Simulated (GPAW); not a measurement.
Records of electronic-structure calculations.

```
! title: Monolayer T-MgBr2: surface electronic structure
! method: DFT, PBEsol, PAW datasets of GPAW, plane waves, scalar-relativistic
! program: GPAW 26.7.0
! settings of one run: cutoff 420 eV, 12×12×1 k-mesh, Fermi-Dirac occupations, smearing width 0.02 eV, gpaw pw, DOS method Gaussian, spectral half width 0.15 eV, supercell matrix ([1, 0, 0], [0, 1, 0], [0, 0, 1]), weights of the smooth orbitals' Fourier coefficients, renormalised
! cost: 3 runs, 4.6 min in all on 4 MPI ranks of Arm Neoverse V1, shared host (the runs of this entry)
! notes: The affinity uses the Kohn–Sham gap, which is too small, so the true affinity is lower and the true ionisation potential usually higher.
! ionisation potential: 7.32 eV
! electron affinity (Kohn–Sham): 2.48 eV
CELL_PARAMETERS angstrom
3.79736 -0.00001 0.00000
-1.89869 3.28860 0.00000
0.00000 0.00000 18.13000
ATOMIC_POSITIONS crystal
Br 0.33333 0.66667 0.58356
Mg 0.00000 0.00000 0.50000
Br 0.66667 0.33333 0.41644
```

[Logs are printed without paths, hosts, clocks, repeated set-up lines and the standing remarks that a program may print on its own settings, such as how far it seeks lower states.]

[Hosts, paths, dates, database ids (printed as entryN), source tags and the programs' standing remarks are cut or masked in the printed files.]

[Maps of the electrostatic potential energy from the unnamed code leave out the sawtooth potential of an applied field or a dipole correction, so their vacuum need not be flat; work functions include it.]
